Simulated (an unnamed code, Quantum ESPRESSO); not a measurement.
## Calcium: vibrational entropy S against temperature, fitted and tested on a withheld row

This is not the structure that Ca takes at ambient pressure and room temperature (fcc); it is a model or a phase of other conditions.

The database entry behind the starting cell lists a temperature of 740 K, so it need not match the best structure at ambient conditions.

System: Calcium, 1 Ca in the cell, space group Im-3m. Cell as run: a = 3.660, b = 3.660, c = 3.660 Å, angles 70.5, 109.5, 70.5°, 1 atoms.

Method: DFT LDA, scalar-relativistic, plane waves, PseudoDojo norm-conserving pseudopotentials (Quantum ESPRESSO 7.5). Settings shared by all rows: cutoff 72 Ry, 12×12×12 k-mesh, Marzari-Vanderbilt occupations, smearing width 0.02 Ry, 4×4×4 q-mesh, acoustic sum rule “crystal”, DOS mesh 15×15×15. λ is 0.24 by Gaussian broadening on the dense mesh and 0.23 by the unnamed code's sums without a broadening; neither is converged in the meshes. These are harmonic frequencies at zero temperature: anharmonic shifts and linewidths and thermal expansion are left out.

Harmonic thermodynamic functions per atom, summed over the density of states scaled to three modes an atom; melting is ignored.

The table, with one value held back:

```
temperature (K)  vibrational entropy S (J/mol-atom/K)
              0                                  0.00
             50                                  6.03
            100                                 16.93
            200                                 32.08
            300                                 41.77
            400                                 48.79
            500                                     ?
            600                                 58.79
            700                                 62.61
            800                                 65.93
            900                                 68.86
           1000                                 71.48
```

**Question.** Choose a law, fit it, and give the withheld vibrational entropy S (temperature = 500 K).

**Law.** At high temperature the harmonic entropy is S = 3R [ln(T/θ₀) + 1] + b/T², with kθ₀ the geometric mean of ħω, so S − 3R ln T is a straight line in 1/T² (3R = 24.943 J/(mol K), T in K). Only rows from 300 K up are used. In symbols, S − 3R ln T = c0 + c1 (10⁴/T²), with vibrational entropy S in J/mol-atom/K.

**Fit.** Least squares on 7 rows: the means are 0.0371096 for 10⁴/T² and -100.739 for S − 3R ln T; the sums about the means are Sxx = 0.00829651 and Sxy = 0.0264983. So c1 = Sxy/Sxx = 3.1939 and c0 = -100.739 − c1 × 0.0371096 = -100.857.

| temperature (K) | 10⁴/T² | S − 3R ln T | computed | fit | computed − fit |
| --- | --- | --- | --- | --- | --- |
| 300 | 0.11111 | -100.5017 | 41.77 | 41.770 | 0.000 |
| 400 | 0.0625 | -100.6575 | 48.79 | 48.790 | 0.000 |
| 600 | 0.027778 | -100.7712 | 58.79 | 58.793 | -0.003 |
| 700 | 0.020408 | -100.7962 | 62.61 | 62.614 | -0.004 |
| 800 | 0.015625 | -100.8069 | 65.93 | 65.930 | 0.000 |
| 900 | 0.012346 | -100.8149 | 68.86 | 68.857 | 0.003 |
| 1000 | 0.01 | -100.8229 | 71.48 | 71.478 | 0.002 |

The intercept is 3R (1 − ln θ₀), so θ₀ = exp(1 − c0/3R) = 155 K, or 108 cm⁻¹.

**Prediction.** At temperature = 500 K, 10⁴/T² = 0.04, the fit gives S − 3R ln T = -100.7292, so the law predicts 54.284 J/mol-atom/K. The computed value is 54.28 J/mol-atom/K, within one unit of its last digit of the prediction. The row lies between fitted rows, so this is an interpolation.

Wall times in the study that this comes from, which may hold more runs than are used here (LDA, Ca, 1 atom, k-mesh 12×12×12, cutoff 72 Ry, q-mesh 4×4×4), on shared hosts:

| program | run | hardware | wall time |
| --- | --- | --- | --- |
| Quantum ESPRESSO's ph.x | phonons by linear response | 4 MPI ranks of Intel Xeon Platinum 8488C (Sapphire Rapids) | 28 min |
| Quantum ESPRESSO's matdyn.x | phonon density of states, Eliashberg function | 1 thread of Intel Xeon Platinum 8488C (Sapphire Rapids) | 4.4 s |

Each time is that of one step. Some steps read the files of earlier runs, which need not all be listed here.

[Host names and launcher messages were left out of these logs when they were recorded.]

[Logs are printed without paths, hosts, clocks, repeated set-up lines and the standing remarks that a program may print on its own settings, such as how far it seeks lower states.]

[Hosts, paths, dates, database ids (printed as entryN), source tags and the programs' standing remarks are cut or masked in the printed files.]
